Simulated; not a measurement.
# Bands by layer and vacuum level of the (100) face of CsCl-type TiAu (10-atom slab), part 2 of 2

Wanted: the bands by layer, the work function or ionisation potential, and valence spectra of the (100) face of CsCl-type TiAu (10-atom slab). Spin–orbit coupling is left out of the bands unless a step names it.

DFT, LDA, plane-wave PAW, default files, scalar-relativistic.

So far: Starting point; Bands by layer.

## (2) Bands by layer (continued)

Sums over each group's atoms; a table of it gives point samples, which can step over narrow peaks. DOS of the group against E, zero at the Fermi level; 7 of 14 lines; values in states/eV:

```tsv
E (eV)	other layers: Au 5d	other layers: Ti 3d	layer 1: Au 5d	layer 3: Au 5d	middle: Au 5d	layer 2: Ti 3d	middle: Ti 3d
-9	6.6e-5	1.4e-4	8.8e-5	1.4e-4	1.3e-4	4.2e-5	6.4e-5
-8	0.00937	0.00400	0.00289	0.00918	0.0124	0.00188	0.00230
-7	0.272	0.104	0.0460	0.269	0.413	0.0301	0.0607
-6	5.23	0.728	0.801	3.66	3.41	0.274	0.343
-5	10.2	0.929	3.66	3.65	3.74	0.487	0.296
-4	2.06	0.320	4.62	1.14	0.741	0.207	0.101
-3	0.372	0.312	0.532	0.182	0.232	0.127	0.124
-2	0.162	0.613	0.208	0.180	0.139	0.287	0.289
-1	0.302	2.07	0.101	0.136	0.128	0.461	0.658
0	0.575	9.75	0.222	0.282	0.292	3.08	2.56
```

This run's widths, added to any smearing of the DOS itself: Gaussian 0.15 eV, Lorentzian 0.05 eV. Table of intensity by binding energy, zero at the Fermi level; values in % of the maximum within 13 eV:

```tsv
binding energy (eV)	21.2 eV	60 eV	1486.7 eV	8047.8 eV	9251.7 eV
-1.0	0.245	0.175	0.0864	0.0860	0.0874
-0.5	0.630	0.427	0.154	0.149	0.152
0.0	31.2	20.2	4.32	3.83	3.92
0.5	30.1	18.8	5.42	5.24	5.39
1.0	16.2	10.1	4.37	4.74	4.93
1.5	10.6	7.30	4.01	4.51	4.72
2.0	9.39	7.58	4.58	5.31	5.59
2.5	11.0	9.41	8.32	9.61	10.0
3.0	9.98	9.92	7.97	8.63	8.92
3.5	18.1	17.3	16.9	17.4	17.6
4.0	53.4	64.4	48.7	45.6	45.5
4.5	79.6	78.9	80.1	78.9	78.9
5.0	93.5	83.1	97.2	98.2	98.2
5.5	84.1	71.7	87.3	88.0	88.0
6.0	59.9	48.1	62.0	63.4	63.7
6.5	27.7	21.0	28.1	30.2	30.8
7.0	6.16	4.65	6.52	8.53	9.09
7.5	1.48	1.06	1.81	2.90	3.20
8.0	0.700	0.477	0.942	1.67	1.88
8.5	0.353	0.242	0.481	0.844	0.946
9.0	0.177	0.137	0.210	0.308	0.336
9.5	0.108	0.0937	0.107	0.115	0.117
10.0	0.0850	0.0743	0.0832	0.0875	0.0889
10.5	0.0691	0.0607	0.0671	0.0700	0.0710
```

Maxima picked by a test of local sharpness, so broad peaks and shoulders can be missing; peaks within 0.45 eV of a curve's cut are left out. Valence peaks, by row:

```tsv
photon energy (eV)	binding energy (eV)	height (% of the maximum within 13 eV)	main shell	its share (%)
21.2	5.15	95.27	Au 5d	91.5
21.2	4.75	100	Au 5d	92.86
21.2	2.8	11.62	Au 5d	69.55
21.2	1.75	10.92	Ti 3d	59.32
21.2	1.1	16.9	Ti 3d	76.99
21.2	0.15	51.69	Ti 3d	89
60	5.2	83.18	Au 5d	93.68
60	4.75	100	Au 5d	94.94
60	4.15	81.33	Au 5d	96.64
60	2.9	10.76	Au 5d	81.14
60	2.45	9.602	Au 5d	72.32
60	1.8	8.388	Au 5d	51.14
60	1.1	10.73	Ti 3d	71.22
60	0.15	33.83	Ti 3d	85.86
1487	5.15	99.1	Au 5d	99.11
1487	4.75	100	Au 5d	99.16
1487	2.75	9.488	Au 5d	89.62
1487	1.8	5.157	Au 5d	80.26
1487	1.1	4.635	Au 5d	74.93
1487	0.15	7.297	Au 5d	71.91
8048	5.15	100	Au 5d	98.14
8048	4.8	98.67	Au 5d	98.1
8048	2.75	10.8	Au 5d	76.14
8048	1.8	6.024	Au 5d	65.01
8048	0.15	6.515	Au 5d	78.83
9252	5.15	100	Au 5d	97.81
9252	4.8	98.57	Au 5d	97.76
9252	2.75	11.22	Au 5d	72.93
9252	1.8	6.35	Au 5d	61.29
9252	0.15	6.673	Au 5d	76.62
```

The planar mean, electrostatic potential oscillates, so the rows of the table below give means over windows of 1 Å about each position, cut where the curve ends. Its maxima inside the range that stand out by 2 % of the span (Å: eV): 7.8: -5.23, 9.5: -5.41, 11.0: -5.45, 12.8: -7.68, 14.0: -6.51, 15.8: -7.13, 16.9: -7.92, 18.8: -4.72, 26.6: 5.29. Its minima: 7.0: -8.41, 8.7: -11.1, 10.3: -8.58, 11.9: -11.5, 13.3: -8.88, 14.9: -11.5, 16.4: -8.95, 17.8: -11.5, 20.7: -11.5.

From the Fermi level. Table of planar mean, electrostatic potential by z; means over each step:

```tsv
z (Å)	planar mean, electrostatic potential (eV)
0	4.42
1	4.15
2	4.09
3	4.08
4	4.00
5	3.40
6	-0.559
7	-7.48
8	-7.53
9	-8.96
10	-7.43
11	-6.89
12	-10.6
13	-8.33
14	-7.69
15	-10.5
16	-8.05
17	-8.74
18	-10.0
19	-6.53
20	-9.36
21	-9.67
22	1.97
23	5.09
24	5.27
25	5.29
26	5.29
27	5.19
28	4.80
```

Shapes are the site's partial DOS without matrix elements, which overweights lines from ligand s bands. Table of intensity by emission energy less the core level's binding energy, zero at the Fermi level; read off at these points; values in % of the unpolarised maximum:

```tsv
emission energy less the core level's binding energy (eV)	Au L-beta5	Ti L-alpha
-10.50	22.6	0.115
-10.00	26.3	0.137
-9.50	31.0	0.168
-9.00	36.7	0.217
-8.50	43.8	0.308
-8.00	52.2	0.505
-7.50	62.0	1.02
-7.00	72.7	3.39
-6.50	83.3	9.64
-6.00	92.4	15.1
-5.50	98.3	18.5
-5.08	100.0	19.5
-5.00	99.9	18.9
-4.50	97.0	13.3
-4.00	90.3	8.51
-3.50	81.2	7.32
-3.00	71.2	7.76
-2.50	61.5	11.1
-2.00	52.8	15.4
-1.50	45.2	23.4
-1.00	38.7	39.8
-0.50	33.3	73.6
-0.18	30.2	99.3
0.00	28.6	70.4
0.50	24.6	6.55
1.00	21.3	2.24
```

Window up to 0.7 eV. Shell moments, by row:

```tsv
element	shell	occupied states an atom	centre of occupied part (eV)	rms width of occupied part (eV)	centre up to the window's top (eV)	rms width up to the window's top (eV)
Au	6s	1.18	-4.836	2.138	-4.65	2.312
Au	6p*	0.2149	-1.818	1.886	-1.178	1.867
Au	5d	9.501	-4.914	1.151	-4.824	1.33
Ti	4s	0.926	-4.217	2.61	-3.994	2.731
Ti	4p*	0.2324	-2.218	2.177	-1.509	2.179
Ti	3d	2.953	-1.975	2.147	-0.9524	1.995
```

Shapes are the site's partial DOS without matrix elements, which overweights lines from ligand s bands. Emission peaks, by row:

```tsv
line	energy (eV)	height (%)
Au L-beta5	-5.05	100
Ti L-alpha	-5.2	19.8
Ti L-alpha	-0.2	100
```

Recipe: projected DOS times atomic cross section and asymmetry factor (linear light, 10° from the polarisation), occupied states only, Fermi edge at 300 K, a Lorentzian width of 0.05 eV growing by 0 eV per eV of binding energy, and a resolution of 0.15 eV. Each atom is damped by exp[−depth/(λ cos θ)], θ = 0° from the normal, λ from the universal curve. Curves are cut 10 eV under the photon energy, above any shell that the free atom's threshold puts out of reach, or at the lower edge of the window: 10.8 eV at 21.2 eV, 10.8 eV at 60 eV, 10.8 eV at 1486.7 eV, 10.8 eV at 8047.8 eV and 10.8 eV at 9251.7 eV. A star in tables and legends marks shells that hold the states left over by the projection (2.6 % of the filled ones), a stand-in for orbitals that the files don't project on. Matrix elements of the solid and inelastic losses aren't modelled, nor non-dipole terms, which matter above 3 keV.

Share of each shell in the spectrum's area (%), by photon energy:

```tsv
shell	21.2 eV	60 eV	1486.7 eV	8047.8 eV	9251.7 eV
Au 6s	0.4	0.1	1.7	5.6	6.7
Au 5d	76.3	83.6	96.4	92.7	91.5
Ti 4s	0.6	0.3	1.0	1.4	1.5
Ti 3d	22.3	16.0	0.8	0.0	0.0
```

Regions along c: top from 18.7 to 24.9 Å, middle from 11.7 to 16.1 Å, bottom from 3.0 to 9.4 Å.

States with weight above 0.08 nearest the zero at M of the zone, within the window kept, -8.0 to 1.0 eV (levels that the program groups as degenerate share a row):

```tsv
E (eV)	weight, total	weight, top	weight, middle	weight, bottom
-2.17	1.00	0.70	0.15	0.01
-2.01	2.00	0.10	1.15	0.08
-2.00	1.00	0.01	0.18	0.39
-1.70	2.00	0.27	0.36	0.37
-1.58	1.00	0.00	0.04	0.84
-1.30	2.00	0.32	0.54	0.62
-0.85	2.00	0.14	0.81	0.51
0.34	2.00	1.55	0.12	0.01
0.56	1.00	0.06	0.45	0.13
0.84	1.00	0.15	0.08	0.46
```

States with weight above 0.08 nearest the zero at Γ of the zone, within the window kept, -8.0 to 1.0 eV (levels that the program groups as degenerate share a row):

```tsv
E (eV)	weight, total	weight, top	weight, middle	weight, bottom
-0.47	1.00	0.22	0.17	0.31
-0.21	1.00	0.32	0.19	0.34
-0.12	1.00	0.33	0.17	0.33
0.04	1.00	0.16	0.09	0.53
0.08	1.00	0.28	0.16	0.14
0.14	1.00	0.01	0.55	0.24
0.17	2.00	0.17	1.00	0.10
0.27	1.00	0.03	0.17	0.25
0.39	1.00	0.11	0.46	0.02
0.49	2.00	0.46	0.20	0.46
```

The largest force component on a free atom is 0.028 eV/Å, so the atoms are at rest for these settings too. At the Fermi level the DOS is 19.66 states/eV a cell, and on the broadened curves Ti 3d holds 82 % of the total there.

## (3) Constant-energy maps

Analysers record intensity over the zone at fixed energy, so the same weights are taken on a square grid of wave vectors.

The input, input.yaml:

```yaml
crystal:
  lattice:
    - [3.254, 0.0, 0.0]
    - [0.0, 3.254, 0.0]
    - [0.0, 0.0, 28.643]
  atoms:
    - { symbol: Au, position: [1.0, 1.0, 0.7291650451] }
    - { symbol: Ti, position: [0.5, 0.5, 0.6816932467] }
    - { symbol: Au, position: [1.0, 1.0, 0.6227160759] }
    - { symbol: Ti, position: [0.5, 0.5, 0.5721931815] }
    - { symbol: Au, position: [1.0, 1.0, 0.5197667241] }
    - { symbol: Ti, position: [0.5, 0.5, 0.4657927789] }
    - { symbol: Au, position: [1.0, 1.0, 0.414795936] }
    - { symbol: Ti, position: [0.5, 0.5, 0.357993227] }
    - { symbol: Au, position: [1.0, 1.0, 0.301190518] }
    - { symbol: Ti, position: [0.5, 0.5, 0.244387809] }
kpoints:
  mp_grid: { grid: [12, 12, 1] }
scf:
  occupations: { method: fermi_dirac, width: 0.05 }
  n_extra_bands: 11
hamiltonian:
  xc: lda
  pseudopotentials: { kind: paw }
output:
  forces: true
  write_potential: true
  volumetric_format: []
  eigenstates:
    kpoints:
      - [0.3800854, 0.3800854, 0.0]
      - [0.4575748, 0.3800854, 0.0]
      - [-0.4649359, 0.3800854, 0.0]
      - [-0.3874466, 0.3800854, 0.0]
      - [-0.3099573, 0.3800854, 0.0]
      - [-0.232468, 0.3800854, 0.0]
      # [... 37 more points ...]
      - [0.0, -0.0774893, 0.0]
      - [0.0, 0.0, 0.0]
    e_range: [-3.0, 1.5]
    unfold:
      supercell_matrix: [[1, 0, 0], [0, 1, 0], [0, 0, 1]]
      layers:
        axis: 3
        edges: [0.104738, 0.329592, 0.409815, 0.563738, 0.652204, 0.868814]
efield:
  axis: 3
  dipole_correction: true
```

On the command line:

```console
> dft run input.yaml --threads 8 --pin off --max-ram 20480MiB --backend cpu --events-out ev --progress --plain --runs-dir out
```

Numbers of over 12 decimals in the logs are rounded to 6 here.

Output:

```text
[...]
Crystal: 10 atoms, lattice volume = 303.287 Å³
Basis set: ecut = 420 eV, 5975 PW (Γ)
Bands: 89, of which v1, the nominal top of the filled ones, is band 78 counted from 1 (77 counted from 0)
Symmetry: 8 space group operations
[...]
k-points: 28 of 144
[...]
SCF iter   1: F=—  HF=-76576.871755 eV  |F-HF|=—  |Δ(HF+E_count)|=         —  Δρ=1.00e-2  dr2=5.91e0  ethr=1.77e-3  p=-0.083 e·Å  D=-4.95e-2 V/Å  ΔV_dip=1.42 eV  dr2_dipole=4.64e0  V_vac-E_F(+/−)=5.35/3.95 eV  ⟨swp⟩=7.6  Hψ=9622  notcnv=0
[...]
SCF iter   9: F=-76576.845077 eV  HF=-76576.845077 eV  |F-HF|=2.92e-9  |Δ(HF+E_count)|=   3.55e-9  Δρ=3.12e-6  dr2=5.08e-8  ethr=6.45e-11  p=-0.070 e·Å  D=-4.18e-2 V/Å  ΔV_dip=1.20 eV  dr2_dipole=7.79e-9  V_vac-E_F(+/−)=5.29/4.09 eV  ⟨swp⟩=14.1  Hψ=21429  notcnv=0
[...]
SCF 1 converged in 9 iterations: F = -76576.845077 eV  dr2 = 5.08e-8
[...]
NSCF: frozen V_eff on 45 k-points
[...]
SCF converged after 9 iterations
Free energy (F): -76576.845077 eV
[...]
Internal energy: -76576.681795 eV  (E = F + TS)
E sigma→0 (E₀):  -76576.763436 eV
Entropy (-TS):   -0.163282 eV (-16.328 meV/atom)
Fermi energy:    7.704931 eV
Dipole field:    D = -0.041931 V/Å  (p = -0.070279 e·Å, saw-weighted, corrected)
Work function:   Φ+ = 5.2894 eV   Φ− = 4.0881 eV
[...]
--- Forces (eV/Å), atoms counted from 1 ---
  atom   1  Au    -0.00000000     0.00000000     0.00021060
  atom   2  Ti    -0.00000000     0.00000000     0.02297569
  atom   3  Au    -0.00000000     0.00000000    -0.02798207
  atom   4  Ti     0.00000000     0.00000000     0.01180467
  atom   5  Au    -0.00000000     0.00000000     0.00297693
  atom   6  Ti     0.00000000     0.00000000     0.00118688
  atom   7  Au    -0.00000000     0.00000000    -0.36255493
  atom   8  Ti    -0.00000000     0.00000000    -0.31707148
  atom   9  Au    -0.00000000     0.00000000    -0.48534131
  atom  10  Ti    -0.00000000     0.00000000     1.15370870
  max |Σ_I F_I| component: 8.63e-5 eV/Å
--- Band table (eV; the first three rows and the last of 28) ---
  k-point 0: bands = [... 74 lower, 7.4989, 7.5830, 7.7489, 7.7813, 7.8462, 7.8714, 7.8714, 7.9736, ... 7 higher]
  k-point 1: bands = [... 74 lower, 7.5419, 7.5612, 7.7282, 7.7986, 7.8182, 7.9419, 7.9637, 8.0095, ... 7 higher]
  k-point 2: bands = [... 74 lower, 7.5330, 7.6114, 7.6817, 7.7709, 7.8269, 7.9430, 8.0512, 8.0784, ... 7 higher]
  k-point 27: bands = [... 74 lower, 6.4044, 6.4044, 6.8513, 6.8513, 8.0410, 8.0410, 8.2685, 8.5466, ... 7 higher]
```

Wall time 42 s (8 threads of Arm Neoverse V1, shared host); peak memory 1.8 GiB.

A(k, E = +0.00 eV), top over kx and ky. Zero: Fermi level; centre [0, 0, 0]; axes [1, 0, 0], [0, 1, 0].

Values in eV⁻¹, 12 rows by 16 columns, each cell a mean:
```
1.06 1.27 1.25 1.05 1.00 1.44 1.60 1.28 1.28 1.60 1.44 1.00 1.05 1.25 1.27 1.06
1.39 0.94 1.00 1.33 0.76 0.86 1.03 1.07 1.07 1.03 0.86 0.76 1.33 1.00 0.94 1.39
1.02 1.29 1.26 1.02 1.07 1.52 1.68 1.36 1.36 1.68 1.52 1.07 1.02 1.26 1.29 1.02
1.16 0.77 0.82 1.20 1.45 1.62 1.69 1.76 1.76 1.69 1.62 1.45 1.20 0.82 0.77 1.16
1.84 0.97 1.10 1.79 1.61 1.86 2.04 2.00 2.00 2.04 1.86 1.61 1.79 1.10 0.97 1.84
1.36 1.09 1.11 1.43 1.67 2.02 1.93 1.76 1.76 1.93 2.02 1.67 1.43 1.11 1.09 1.36
1.36 1.09 1.11 1.43 1.67 2.02 1.93 1.76 1.76 1.93 2.02 1.67 1.43 1.11 1.09 1.36
1.84 0.97 1.10 1.79 1.61 1.86 2.04 2.00 2.00 2.04 1.86 1.61 1.79 1.10 0.97 1.84
1.16 0.77 0.82 1.20 1.45 1.62 1.69 1.76 1.76 1.69 1.62 1.45 1.20 0.82 0.77 1.16
1.02 1.29 1.26 1.02 1.07 1.52 1.68 1.36 1.36 1.68 1.52 1.07 1.02 1.26 1.29 1.02
1.39 0.94 1.00 1.33 0.76 0.86 1.03 1.07 1.07 1.03 0.86 0.76 1.33 1.00 0.94 1.39
1.06 1.27 1.25 1.05 1.00 1.44 1.60 1.28 1.28 1.60 1.44 1.00 1.05 1.25 1.27 1.06
```
Columns: kx (Å⁻¹) from -1.20 to 1.20; rows upwards: ky (Å⁻¹) from -1.20 to 1.20.

A(k, E = -0.50 eV), top over kx and ky. Zero: Fermi level; centre [0, 0, 0]; axes [1, 0, 0], [0, 1, 0].

Ten even steps from '_' (0.29 eV⁻¹) to '@' (1.80 eV⁻¹):
```
::....::--::::------::::--::....::
..____..**@@##--::--##@@**..____..
..____..**@@%%--::--%%@@**..____..
::....::--::::------::::--::....::
--****--==--::::::::::--==--****--
::@@@@::--::..........::--::@@@@::
::##%%::::..............::::%%##::
--------::....::--::....::--------
--::::--::....------....::--::::--
--------::....::--::....::--------
::##%%::::..............::::%%##::
::@@@@::--::..........::--::@@@@::
--****--==--::::::::::--==--****--
::....::--::::------::::--::....::
..____..**@@%%--::--%%@@**..____..
..____..**@@##--::--##@@**..____..
::....::--::::------::::--::....::
```
Columns: kx (Å⁻¹) from -1.20 to 1.20; rows upwards: ky (Å⁻¹) from -1.20 to 1.20.

Levels are drawn here with a half width of 0.2 eV, so heights of A(k,E) don't compare between steps with other widths.

In the map at +0.00 eV the intensity peaks 0.42 Å⁻¹ from the map's centre (the map runs past the first zone), and 100 % of the points pass 30 % of that peak; the grid step of 0.15 Å⁻¹ is coarse against sharp contours.

## (4) What came out

```
work function                                                                 : 5.29 eV (other face 4.09 eV)
Au 5d centre of the filled part above −10 eV, from the plotted curve, layer 1 : -4.48 eV
Au 5d centre of the filled part above −10 eV, from the plotted curve, layer 3 : -5.05 eV
Au 5d centre of the filled part above −10 eV, from the plotted curve, middle  : -5.13 eV
Ti 3d centre of the filled part above −10 eV, from the plotted curve, middle  : -2.24 eV
```

The Fermi level of the (100) face of CsCl-type TiAu (10-atom slab) lies 5.29 eV (other face 4.09 eV) below the vacuum. Only the strongest levels a point were stored, too few to count surface states. At 21.2 eV the valence spectrum has its highest listed peaks within 10.4 eV at 0.1 eV (Ti 3d), 4.8 eV (Au 5d) and 5.2 eV (Au 5d). At 1486.7 eV the valence spectrum has its highest listed peaks within 10.4 eV at 4.8 eV (Au 5d) and 5.2 eV (Au 5d). The shell named is the one with most of the intensity, cross sections included, not always the one with most states there. Semilocal functionals put filled localised shells such as Au 5d too near the top of the filled states. Small or evenly spaced maxima in the DOS and spectra can be ripples of the k-mesh or the slab's few quantum-well levels. Spin–orbit coupling is left out, which matters for the heavy atoms here. The slab's own atoms span 13.9 Å, so bulk bands appear as a few quantum-well levels, and states of the two faces can mix. The program warns of density or levels in the vacuum in some of these runs, so vacuum levels and energy differences can be a little off.

[Logs are printed without paths, hosts, clocks, repeated set-up lines and the standing remarks that a program may print on its own settings, such as how far it seeks lower states.]

[Hosts, paths, dates, database ids (printed as entryN), source tags and the programs' standing remarks are cut or masked in the printed files.]

[Maps of the electrostatic potential energy from the program leave out the sawtooth potential of an applied field or a dipole correction, so their vacuum need not be flat; work functions include it.]
